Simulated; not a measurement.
# NaVSe2: parallel and opposed starts

A self-consistent run ends on one state, which hangs on the start. Several orders of NaVSe2 are therefore started and their energies compared.

Calculated with an electronic-structure code; PBEsol with U = 3.2 eV on V d; plane-wave spin-polarised DFT, collinear, PAW, self-consistent single point; PAW set soft_1.

## (1) Starting point

The structure is trigonal, space group R-3m (No. 166). The conventional cell has a = 3.763 Å, b = 3.763 Å, c = 20.312 Å, α = 90.00°, β = 90.00°, γ = 120.00°. Nearest to Na lie 6 Se at 2.94 Å. V has 6 Se at 2.59 Å nearest. Se has 3 V at 2.59 Å and 3 Na at 2.94 Å nearest. Farther neighbours and most contacts between anions are not listed.

## (2) Start 1: ferro +

The density is converged from the given moments; the state reached depends on that start.

All moments start parallel, the simplest order.

The input, input.yaml:

```yaml
crystal:
  lattice:
    - [1.8815272839, 1.0863002839, 6.7705448474]
    - [-1.8815272839, 1.0863002839, 6.7705448474]
    - [0.0, -2.1726005677, 6.7705448474]
  atoms:
    - { symbol: Na, position: [0.5, 0.5, 0.5] }
    - { symbol: V, position: [0.0, 0.0, 0.0], spin: 2.0 }
    - { symbol: Se, position: [0.2638869, 0.2638869, 0.2638869] }
    - { symbol: Se, position: [0.7361131, 0.7361131, 0.7361131] }
magnetization:
  spin_polarized: true
kpoints:
  mp_grid: { grid: [8, 8, 8] }
hamiltonian:
  xc: pbesol
  hubbard:
    sites: [{ species: V, l: d, u_eff: 3.2 }]
    projectors: ortho-atomic
  pseudopotentials: { kind: paw, paw: { folder: soft_1 }, xc_functional: pbe }
scf:
  occupations: { method: fermi_dirac, width: 0.05 }
checkpoint:
  write: ground.run
  compress: false
  write_wavefunctions: false
  write_every: 100000
```

Command:

```
dft run input.yaml --threads 4 --pin off --max-ram 8192MiB --backend cpu --events-out ev --progress --plain --runs-dir out
```

Numbers of over 12 decimals in the logs are rounded to 6 here.

What it wrote:

```text
basis.fft_grid_basis auto: the FFT boxes are laid along the combinations [[1, 0, -1], [0, 1, -1], [0, 0, 1]] of the cell's own vectors, 3.763, 3.763 and 7.111 Å long. The dense box has 27×27×48 points. Along the cell's own vectors, as sized, it would have 48×48×48, 3.16 times as many. Of the 12 symmetry operations that the crystal satisfies within crystal.symmetry.tolerance (time reversal apart; of a slab, those that [...]
Engine: dft, aarch64-unknown-linux-gnu
Pseudopotentials: kind: paw
Pseudopotential: Na, paw, valence charge 9, recommended cutoff 420 eV (normal), soft_1/Na.paw
Pseudopotential: V, paw, valence charge 13, recommended cutoff 420 eV (normal), soft_1/V.paw
Pseudopotential: Se, paw, valence charge 16, recommended cutoff 420 eV (normal), soft_1/Se.paw
Functional definition: PBEsol
  exchange = pbesol_x
  correlation = pbesol_c
Crystal: 4 atoms, lattice volume = 83.030 Å³
Basis set: ecut = 420 eV, 1655 PW (Γ), FFT grids on a1−a3, a2−a3, a3
Bands: 34, of which v1, the nominal top of the filled ones, is band 27 counted from 1 (26 counted from 0)
Symmetry: 12 space group operations
Space group: R-3m (ITA 166), of the structure as read, at distance tolerance 4.4e-5 Å
Magnetic group: BNS 166.97 (UNI 1327), of the structure as read, at distance tolerance 4.4e-5 Å
k-points: 65 of 512
Non-local potential: Na, projectors of the file, l = 0: 3, l = 1: 2, l = 2: 1
Non-local potential: V, projectors of the file, l = 0: 3, l = 1: 2, l = 2: 3, l = 3: 1
Non-local potential: Se, projectors of the file, l = 0: 2, l = 1: 2, l = 2: 3, l = 3: 1
PAW form: soft (Blöchl's): semilocal exchange-correlation on the pseudo side does not see the compensation charge
PAW frozen core: Na, regenerated for the run's functional, and the local potential with it (the file was generated under x = pbe(κ = 0.804, μ = 0.219515), c = pbe(β = 0.066725))
PAW frozen core: V, regenerated for the run's functional, and the local potential with it (the file was generated under x = pbe(κ = 0.804, μ = 0.219515), c = pbe(β = 0.066725))
PAW frozen core: Se, regenerated for the run's functional, and the local potential with it (the file was generated under x = pbe(κ = 0.804, μ = 0.219515), c = pbe(β = 0.066725))
PAW one-centre angular grid: Na, 110 points (default); XC on 64 Gauss nodes
PAW one-centre angular grid: V, 590 points (default); XC on 64 Gauss nodes
PAW one-centre angular grid: Se, 590 points (default); XC on 64 Gauss nodes
Initial density: superposition of atomic densities (chi_scale 0.1, normalization cell, long waves kept (reshape's long-wave potential 0.14 eV rms))
Starting moments: Σ|m| = 2 μB on 1 of 4 sites
Initial wavefunctions: pseudopotential atomic-orbital guess
Functional: x = pbesol(κ = 0.804, μ = 0.123457), c = pbesol(β = 0.046)
SCF iter   1: F=—  HF=-15210.888639 eV  |F-HF|=—  |Δ(HF+E_count)|=         —  Δρ=4.61e-2 (↑4.61e-2 ↓2.89e-2)  dr2=3.76e0  dr2_m=2.91e-1  M=2.081 μB ∫|m|=3.114 μB  β_m=1.00  ethr=3.10e-3  ⟨swp⟩=5.5  Hψ=15592  notcnv=0  defer=2
preconditioner: auto → Kerker (q_TF=auto, 2.540 Å⁻¹)  [metal: Δε(μ)=0.018 eV  Ē_g=8.002 eV  σ=0.050 eV  W_gap=0.09  n_scr=28 (ndim 8)  ℏωp=17.3 eV  f_vac=0.001  D(μ)=4.17/eV (n_scr^D=36)]
spin=Collinear: Kerker preconditioning applied to the charge; magnetization (m = ρ↑ − ρ↓) channel mixes plain (no charge-response kernel on spin).
SCF iter   2: F=—  HF=-15210.685421 eV  |F-HF|=—  |Δ(HF+E_count)|=   2.03e-1  Δρ=1.88e-2 (↑1.88e-2 ↓1.86e-2)  dr2=1.39e0  dr2_m=7.83e-3  M=2.004 μB ∫|m|=3.189 μB  β_m=1.00  ethr=3.10e-3  ⟨swp⟩=2.2  Hψ=6764  notcnv=0  defer=154
SCF iter   3: F=—  HF=-15210.515261 eV  |F-HF|=—  |Δ(HF+E_count)|=   1.70e-1  Δρ=9.79e-3 (↑9.79e-3 ↓9.10e-3)  dr2=6.08e-1  dr2_m=2.92e-3  M=2.001 μB ∫|m|=3.141 μB  β_m=0.30  ethr=2.58e-3  ⟨swp⟩=2.1  Hψ=6590  notcnv=0  defer=154
SCF iter   4: F=—  HF=-15210.419214 eV  |F-HF|=—  |Δ(HF+E_count)|=   9.60e-2  Δρ=5.30e-3 (↑5.20e-3 ↓5.30e-3)  dr2=1.14e-1  dr2_m=9.24e-4  M=2.002 μB ∫|m|=3.168 μB  β_m=0.30  ethr=1.13e-3  ⟨swp⟩=3.0  Hψ=6915  notcnv=0  defer=155
SCF iter   5: F=—  HF=-15210.430851 eV  |F-HF|=—  |Δ(HF+E_count)|=   1.16e-2  Δρ=2.79e-3 (↑2.79e-3 ↓2.61e-3)  dr2=3.32e-2  dr2_m=1.36e-3  M=2.002 μB ∫|m|=3.151 μB  β_m=0.30  ethr=2.12e-4  ⟨swp⟩=2.3  Hψ=8947  notcnv=0  defer=181
SCF iter   6: F=—  HF=-15210.456326 eV  |F-HF|=—  |Δ(HF+E_count)|=   2.55e-2  Δρ=2.37e-3 (↑2.37e-3 ↓2.18e-3)  dr2=8.13e-3  dr2_m=1.33e-3  M=2.009 μB ∫|m|=3.195 μB  β_m=1.00  ethr=6.15e-5  ⟨swp⟩=2.0  Hψ=5156  notcnv=0  defer=187
SCF iter   7: F=—  HF=-15210.476707 eV  |F-HF|=—  |Δ(HF+E_count)|=   2.04e-2  Δρ=2.17e-3 (↑2.17e-3 ↓6.01e-4)  dr2=6.39e-3  dr2_m=6.49e-4  M=2.007 μB ∫|m|=3.172 μB  β_m=0.30  ethr=1.51e-5  ⟨swp⟩=2.0  Hψ=8443  notcnv=0  defer=188
SCF iter   8: F=—  HF=-15210.488677 eV  |F-HF|=—  |Δ(HF+E_count)|=   1.20e-2  Δρ=1.83e-3 (↑1.83e-3 ↓6.06e-4)  dr2=5.10e-3  dr2_m=5.20e-4  M=2.024 μB ∫|m|=3.209 μB  β_m=1.00  ethr=1.18e-5  ⟨swp⟩=2.0  Hψ=6847  notcnv=0  defer=188
SCF iter   9: F=—  HF=-15210.496460 eV  |F-HF|=—  |Δ(HF+E_count)|=   7.78e-3  Δρ=4.55e-4 (↑4.55e-4 ↓3.67e-4)  dr2=1.88e-4  dr2_m=7.18e-5  M=2.023 μB ∫|m|=3.196 μB  β_m=0.30  ethr=9.44e-6  ⟨swp⟩=1.6  Hψ=4889  notcnv=0  defer=188
SCF iter  10: F=—  HF=-15210.502028 eV  |F-HF|=—  |Δ(HF+E_count)|=   5.57e-3  Δρ=6.82e-4 (↑6.82e-4 ↓2.73e-4)  dr2=3.67e-4  dr2_m=1.34e-4  M=2.025 μB ∫|m|=3.187 μB  β_m=0.30  ethr=3.48e-7  ⟨swp⟩=2.0  Hψ=7764  notcnv=0  defer=188
[...]
spin-set hold released at iteration 10 (site moments contracting): the magnetisation degrees of freedom join the quasi-Newton model from the next iteration; the mixer history was flushed
[...]
SCF 1 converged in 22 iterations: F = -15210.512243 eV  dr2 = 9.25e-9
  greatest PAW one-centre occupation: 1.000 electrons in one spin orbital (limit 2), on the Se atom at site 3 (counted from 0), in its partial waves of l = 2
Symmetry: 4 space group operations
k-points: 150 of 512
Initial density: read from a saved state, or passed on in memory by an earlier SCF of this step, an earlier step, the calling program or the single point that the run made first
Starting moments: Σ|m| = 2 μB on 1 of 4 sites; this step starts from the density that it was given
Initial wavefunctions: those read from a saved state, or passed on in memory by an earlier step or the calling program
[...]
preconditioner: auto → Kerker (q_TF=auto, 2.540 Å⁻¹)  [metal: Δε(μ)=0.010 eV  Ē_g=8.858 eV  σ=0.050 eV  W_gap=0.05  n_scr=28 (ndim 8)  ℏωp=17.3 eV  f_vac=0.052  D(μ)=3.15/eV (n_scr^D=28)]
spin=Collinear: Kerker preconditioning applied to the charge; magnetization (m = ρ↑ − ρ↓) channel mixes plain (no charge-response kernel on spin).
[...]
preconditioner: auto → Resta (q_TF=auto, 2.540 Å⁻¹)  ε∞=5.0  [insulator: Δε(μ)=0.238 eV  Ē_g=8.645 eV  σ=0.050 eV  W_gap=0.83  n_scr=28 (ndim 8)  ℏωp=17.3 eV  f_vac=0.055  D(μ)=0.05/eV (n_scr^D=0)  ε∞_Penn≈5.0]
spin=Collinear: Resta preconditioning applied to the charge; magnetization (m = ρ↑ − ρ↓) channel mixes plain (no charge-response kernel on spin).
[...]
SCF 2 converged in 6 iterations: F = -15210.799876 eV  dr2 = 1.31e-8
[...]
preconditioner: auto → Resta (q_TF=auto, 2.540 Å⁻¹)  ε∞=5.0  [insulator: Δε(μ)=0.415 eV  Ē_g=8.698 eV  σ=0.050 eV  W_gap=0.97  n_scr=28 (ndim 8)  ℏωp=17.3 eV  f_vac=0.055  D(μ)=0.01/eV (n_scr^D=0)  ε∞_Penn≈5.0]
spin=Collinear: Resta preconditioning applied to the charge; magnetization (m = ρ↑ − ρ↓) channel mixes plain (no charge-response kernel on spin).
[...]
SCF 3 converged in 2 iterations: F = -15210.799876 eV  dr2 = 1.62e-9
Symmetry: 2 space group operations
k-points: 260 of 512
[...]
spin=Collinear: Resta preconditioning applied to the charge; magnetization (m = ρ↑ − ρ↓) channel mixes plain (no charge-response kernel on spin).
[...]
SCF iter   6: F=-15210.803804 eV  HF=-15210.803804 eV  |F-HF|=5.38e-9  |Δ(HF+E_count)|=   5.38e-8  Δρ=1.57e-6 (↑1.57e-6 ↓1.54e-6)  dr2=6.90e-9  dr2_m=4.22e-10  M=2.000 μB ∫|m|=2.544 μB  ethr=1.85e-10  ⟨swp⟩=1.0  Hψ=51483  notcnv=0
SCF iter   7: F=-15210.803804 eV  HF=-15210.803804 eV  |F-HF|=5.43e-9  |Δ(HF+E_count)|=  5.46e-12  Δρ=1.58e-6 (↑1.58e-6 ↓1.55e-6)  dr2=6.95e-9  dr2_m=4.22e-10  M=2.000 μB ∫|m|=2.544 μB  ethr=1.28e-11  ⟨swp⟩=1.3  Hψ=56058  notcnv=0
SCF 4 converged in 7 iterations: F = -15210.803804 eV  dr2 = 6.95e-9
iter 1 solved again at ethr=1.29e-11 eV; its pass at ethr=3.10e-3 eV (dr2=6.95e-9 eV) is discarded
SCF iter   1: F=—  HF=-15210.803804 eV  |F-HF|=—  |Δ(HF+E_count)|=         —  Δρ=1.58e-6 (↑1.58e-6 ↓1.55e-6)  dr2=6.96e-9  dr2_m=4.23e-10  M=2.000 μB ∫|m|=2.544 μB  β_m=0.30  ethr=1.29e-11  ⟨swp⟩=1.5  Hψ=62901  notcnv=0
preconditioner: auto → Resta (q_TF=auto, 2.540 Å⁻¹)  ε∞=5.0  [insulator: Δε(μ)=0.463 eV  Ē_g=8.698 eV  σ=0.050 eV  W_gap=0.98  n_scr=28 (ndim 8)  ℏωp=17.3 eV  f_vac=0.055  D(μ)=0.01/eV (n_scr^D=0)  ε∞_Penn≈5.0]
spin=Collinear: Resta preconditioning applied to the charge; magnetization (m = ρ↑ − ρ↓) channel mixes plain (no charge-response kernel on spin).
SCF iter   2: F=-15210.803804 eV  HF=-15210.803804 eV  |F-HF|=1.04e-9  |Δ(HF+E_count)|=   1.23e-9  Δρ=1.05e-6 (↑1.01e-6 ↓1.05e-6)  dr2=1.89e-9  dr2_m=2.67e-10  M=2.000 μB ∫|m|=2.544 μB  ethr=1.29e-11  ⟨swp⟩=3.4  Hψ=39969  notcnv=0
SCF 5 converged in 2 iterations: F = -15210.803804 eV  dr2 = 1.89e-9
iter 1 solved again at ethr=3.49e-12 eV; its pass at ethr=1.85e-6 eV (dr2=1.88e-9 eV) is discarded
SCF iter   1: F=—  HF=-15210.803804 eV  |F-HF|=—  |Δ(HF+E_count)|=         —  Δρ=1.05e-6 (↑1.01e-6 ↓1.05e-6)  dr2=1.87e-9  dr2_m=2.70e-10  M=2.000 μB ∫|m|=2.544 μB  ethr=3.49e-12  ⟨swp⟩=1.0  Hψ=81864  notcnv=0
preconditioner: auto → Resta (q_TF=auto, 2.540 Å⁻¹)  ε∞=5.0  [insulator: Δε(μ)=0.462 eV  Ē_g=8.698 eV  σ=0.050 eV  W_gap=0.98  n_scr=28 (ndim 8)  ℏωp=17.3 eV  f_vac=0.055  D(μ)=0.01/eV (n_scr^D=0)  ε∞_Penn≈5.0]
spin=Collinear: Resta preconditioning applied to the charge; magnetization (m = ρ↑ − ρ↓) channel mixes plain (no charge-response kernel on spin).
SCF iter   2: F=—  HF=-15210.803804 eV  |F-HF|=—  |Δ(HF+E_count)|=   9.26e-8  Δρ=1.42e-5 (↑1.42e-5 ↓1.32e-5)  dr2=1.58e-6  dr2_m=2.61e-8  M=2.000 μB ∫|m|=2.544 μB  ethr=1.85e-6  ⟨swp⟩=1.0  Hψ=56550  notcnv=0
SCF iter   3: F=—  HF=-15210.803804 eV  |F-HF|=—  |Δ(HF+E_count)|=   1.77e-7  Δρ=4.71e-6 (↑4.71e-6 ↓3.83e-6)  dr2=6.56e-8  dr2_m=1.27e-9  M=2.000 μB ∫|m|=2.544 μB  ethr=1.85e-10  ⟨swp⟩=2.0  Hψ=46950  notcnv=0
SCF iter   4: F=-15210.803804 eV  HF=-15210.803804 eV  |F-HF|=1.10e-9  |Δ(HF+E_count)|=   1.04e-7  Δρ=8.23e-7 (↑8.23e-7 ↓5.94e-7)  dr2=1.29e-9  dr2_m=4.26e-11  M=2.000 μB ∫|m|=2.544 μB  ethr=1.50e-10  ⟨swp⟩=1.0  Hψ=40313  notcnv=0
an SCF along what the orbitals of the run's state read of its open shells (or to have them read: on a GPU, or by another smearing), with 10 of the crystal's symmetry operations given up (260 k-points in place of 65), reached no lower state that the run goes on to. This is no proof of a minimum
SCF converged after 2 iterations
Stability not told: the SCF's own minimisation came to no verdict on its close; the lowest value that the minimisation read is 1.7e-2 (residual 3.4e-4): no lower mode is shown, and none is ruled out
Magnetization: 2.0000 μB (28.0000 up, 26.0000 down)
Absolute magnetization: 2.5393 μB (∫|ρ↑−ρ↓|, with the PAW one-centre terms)
Spin contamination: 0.0777 ħ² per cell (⟨S²⟩ above its minimum at these occupations)
Per-site moments (μB) at R_I (Å): [(-0.00574212, 1.211068), (1.961439, 1.068519), (-0.092932, 1.068519), (-0.092932, 1.068519)]
Free energy (F): -15210.803804 eV
Harris-Foulkes:  -15210.803804 eV  (|F-HF|=1.04e-9)
Internal energy: -15210.803703 eV  (E = F + TS)
E sigma→0 (E₀):  -15210.803753 eV
Entropy (-TS):   -0.000101 eV (-0.025 meV/atom)
Fermi energy:    8.308004 eV
--- Per-component energies (eV) ---
  E_band       = -1184.169399
  E_kinetic    = 631.446536
  E_local      = -8172.158302  (includes V_loc(G=0)·N_el)
  E_nonlocal   = -343.597937
  E_hartree    = 3881.742177
  E_xc         = -320.249567
  E_vxc        = -373.431564  (∫ρ·V_xc dr)
  E_hubbard    = 1.814365  (on-site DFT+U / exact-exchange correction)
  E_vhub       = -2.024805  (the Hubbard potential's part of the band-sum identity)
  E_paw        = -5555.547928  (= ΣΔE_a)
  E_vpaw       = -687.886400  (= ΣTr[D̂ρ^β])
  E_aug_tail   = 0.000246  (compensation charges beyond the density's cutoff)
  E_ewald      = -5336.474571
  E_core_change = 2.221277  (= ΣΔE_core)
  E_smearing   = -0.000101  (= −TS)
  E_closure    = 0.000000  (closes the sum)
  Σ components = -15210.803804   (vs F -15210.803804, Δ=0.00e0)
--- Band table (eV; the first three rows and the last of 520) ---
  k-point 0 ↑: bands = [... 23 lower, 6.4914, 6.5978, 7.4861, 8.0418, 8.0717, 8.5342, 10.4631, 10.8809, ... 3 higher]
  k-point 1 ↑: bands = [... 23 lower, 6.2027, 6.4190, 7.3750, 7.6094, 7.7277, 8.8942, 9.8710, 10.6588, ... 3 higher]
  k-point 2 ↑: bands = [... 23 lower, 5.6040, 6.1625, 6.9577, 7.0755, 7.4776, 9.0616, 9.6209, 10.4866, ... 3 higher]
  k-point 259 ↓: bands = [... 23 lower, 6.1773, 7.8842, 7.9022, 9.9975, 10.8236, 11.2835, 11.9516, 11.9948, ... 3 higher]
Occupation matrices written to <dir>
```

Run time: 6.6 min. Hardware: 4 threads of Arm Neoverse V1, shared host; peak memory 3.5 GiB; 26 min of CPU time.

The column dr2 measures how far the density is from self-consistency, as an energy; F and HF (Harris–Foulkes) agree once it is small.

Site moment by atom:

```
atom  site moment (μB)
 Na1             -0.01
  V2              1.96
 Se3             -0.09
 Se4             -0.09
```

The run ends ferromagnetic, with moments up to 1.96 μB.

## (3) Run 2 (antiferro q=(0,0,1/2) +−)

Wavevectors q are in fractions of the reciprocal vectors of the first cell as typed.

Opposed moments come next; the k mesh has the same density, so that energies compare.

The shells start from the occupation matrices of the lowest run so far, in the hope that the orders share one orbital state.

This order needs a doubled cell of 8 atoms.

The input, input.yaml:

```yaml
crystal:
  lattice:
    - [1.8815272839, 1.0863002839, 6.7705448474]
    - [-1.8815272839, 1.0863002839, 6.7705448474]
    - [0.0, -4.3452011354, 13.5410896948]
  atoms:
    - { symbol: Na, position: [0.5, 0.5, 0.25] }
    - { symbol: Na, position: [0.5, 0.5, 0.75] }
    - { symbol: V, position: [0.0, 0.0, 0.0], spin: 2.0 }
    - { symbol: V, position: [0.0, 0.0, 0.5], spin: -2.0 }
    - { symbol: Se, position: [0.2638869, 0.2638869, 0.13194345] }
    - { symbol: Se, position: [0.2638869, 0.2638869, 0.63194345] }
    - { symbol: Se, position: [0.7361131, 0.7361131, 0.36805655] }
    - { symbol: Se, position: [0.7361131, 0.7361131, 0.86805655] }
magnetization:
  spin_polarized: true
kpoints:
  mp_grid: { grid: [8, 8, 4] }
hamiltonian:
  xc: pbesol
  hubbard:
    occupation_matrices:
      a1_more:
        matrix:
          - [0.971, -0.0734, 0.0424, 0.016, -0.0275]
          - [-0.0734, 0.3817, 0.0963, 0.1512, -0.0253]
          - [0.0424, 0.0963, 0.4925, 0.1487, 0.1512]
          - [0.016, 0.1512, 0.1487, 0.6915, 0.2898]
          - [-0.0275, -0.0253, 0.1512, 0.2898, 0.358]
      a1_less:
        matrix:
          - [0.0459, -0.0015, 0.0009, -0.0013, 0.0023]
          - [-0.0015, 0.1741, -0.0007, -0.006, -0.0823]
          - [0.0009, -0.0007, 0.1732, -0.0892, -0.006]
          - [-0.0013, -0.006, -0.0892, 0.1215, -0.0022]
          - [0.0023, -0.0823, -0.006, -0.0022, 0.124]
    sites:
      - { site: 2, l: d, u_eff: 3.2, starting_ns: [{ spin: up, occupation_matrix: a1_more }, { spin: down, occupation_matrix: a1_less }] }
      - { site: 3, l: d, u_eff: 3.2, starting_ns: [{ spin: up, occupation_matrix: a1_less }, { spin: down, occupation_matrix: a1_more }] }
    projectors: ortho-atomic
  pseudopotentials: { kind: paw, paw: { folder: soft_1 }, xc_functional: pbe }
scf:
  occupations: { method: fermi_dirac, width: 0.05 }
  lower_state_search: "off"
checkpoint:
  write: ground.run
  compress: false
  write_wavefunctions: false
  write_every: 100000
```

What it wrote:

```text
Warning: crystal.symmetry: narrowed to the stabiliser of the occupation matrices — unitary ops 4 → 2, anti-unitary 4 → 2; lowered by the specified shells (site 2, l: d), (site 3, l: d); largest admitted image defect 2.2e-16, smallest excluded 5.8e-1 — at a splitting's scale: the group the occupation matrices' own texture admits
[...]
Crystal: 8 atoms, lattice volume = 166.060 Å³
Basis set: ecut = 420 eV, 3271 PW (Γ)
Bands: 68, of which v1, the nominal top of the filled ones, is band 54 counted from 1 (53 counted from 0)
[... 1 set-up line as in the run before ...]
k-points: 132 of 256
[...]
Starting moments: Σ|m| = 4 μB on 2 of 8 sites
[...]
SCF iter   1: F=—  HF=-30423.043171 eV  |F-HF|=—  |Δ(HF+E_count)|=         —  Δρ=3.78e-2 (↑3.78e-2 ↓3.78e-2)  dr2=5.94e0  dr2_m=5.74e-1  M=0.000 μB ∫|m|=4.882 μB  β_m=1.00  ethr=3.10e-3  ⟨swp⟩=5.3  Hψ=29206  notcnv=0  defer=18
[...]
SCF iter  38: F=-30421.564726 eV  HF=-30421.564726 eV  |F-HF|=6.32e-9  |Δ(HF+E_count)|=   1.66e-7  Δρ=1.92e-6 (↑1.92e-6 ↓1.92e-6)  dr2=1.40e-8  dr2_m=2.53e-9  M=0.000 μB ∫|m|=4.779 μB  ethr=9.26e-11  ⟨swp⟩=3.9  Hψ=23885  notcnv=0
SCF 1 converged in 38 iterations: F = -30421.564726 eV  dr2 = 1.40e-8
[...]
SCF converged after 38 iterations
Magnetization: 0.0000 μB (54.0000 up, 54.0000 down)
Absolute magnetization: 4.7803 μB (∫|ρ↑−ρ↓|, with the PAW one-centre terms)
[...]
Per-site moments (μB) at R_I (Å): [(1.4945739814987103e-17, 1.211068), (-1.260447853218078e-16, 1.211068), (1.920325, 1.068519), (-1.920325, 1.068519), (-0.019976, 1.068519), (0.019976, 1.068519), (0.019976, 1.068519), (-0.019976, 1.068519)]
Free energy (F): -30421.564726 eV
[...]
Internal energy: -30421.564696 eV  (E = F + TS)
E sigma→0 (E₀):  -30421.564711 eV
Entropy (-TS):   -0.000029 eV (-0.004 meV/atom)
Fermi energy:    8.406226 eV
[...]
--- Specified on-site occupations, and those of the state reported ---
  electrons in the specified blocks: 7.0668 specified, 7.0581 found
  site 3 (l=d) ↓: largest change of an orbital's occupation 0.1904; electrons 2.8947 specified, 2.8703 found; spectral distance 0.0197
  site 2 (l=d) ↑: largest change of an orbital's occupation 0.1904; electrons 2.8947 specified, 2.8703 found; spectral distance 0.0197
[...]
Occupation matrices written to <dir>
```

Wall time 99 s (4 threads); peak memory 2.3 GiB; 6.5 min of CPU time.

Site moment by atom:

```
atom  site moment (μB)
 Na1              0.00
 Na2              0.00
  V3              1.92
  V4             -1.92
 Se5             -0.02
 Se6              0.02
 Se7              0.02
 Se8             -0.02
```

The run ends antiferromagnetic, with moments up to 1.92 μB, 5.36 meV an atom above the first run in free energy.

## (4) Ranking

Lowest of the starts tried; no proof of the ground state. Ranking, by row:

```
             typed order        final state  order kept  energy over the lowest (meV an atom)  energy (meV a magnetic atom)  largest moment (μB)  net moment (μB a cell)  atoms
                 ferro +      ferromagnetic         yes                                     0                             0                1.961                       2      4
antiferro q=(0,0,1/2) +-  antiferromagnetic         yes                                  5.36                         21.44                 1.92                       0      8
```

## (5) What came out

| Item | Value |
| --- | --- |
| lowest state found | ferromagnetic (typed ferro +) |
| largest site moment in that state | 1.96 μB |
| net moment a cell in that state | 2 μB |
| next state | antiferromagnetic, 21.4 meV a magnetic atom higher |

What this shows: Of the runs that finished, the ferromagnetic state from the start «ferro +» lies lowest, with moments up to 1.96 μB, 21 meV a magnetic atom below the next, an antiferromagnetic state. The moments on V change by no more than 3 % between the orders, so they keep their size.

What this leaves open: Only 2 distinct end states were reached, which is no proof of the ground state: further patterns and wavevectors are not in the ranking. The cell is a computed entry of a database, at its computed volume; whether it is the phase that this substance takes at low temperature was not checked, so the results belong to this structure alone.

[Logs and program files are shortened in this print: banners, set-up blocks, solver, clock and traceback lines can be left out without a mark of their own.]

[Logs are printed without paths, hosts, clocks, repeated set-up lines and the standing remarks that a program may print on its own settings, such as how far it seeks lower states.]

[Hosts, paths, dates, database ids (printed as entryN), source tags and the programs' standing remarks are cut or masked in the printed files.]

[Where a cell is said to come from a database of computed structures, the database is the Materials Project.]
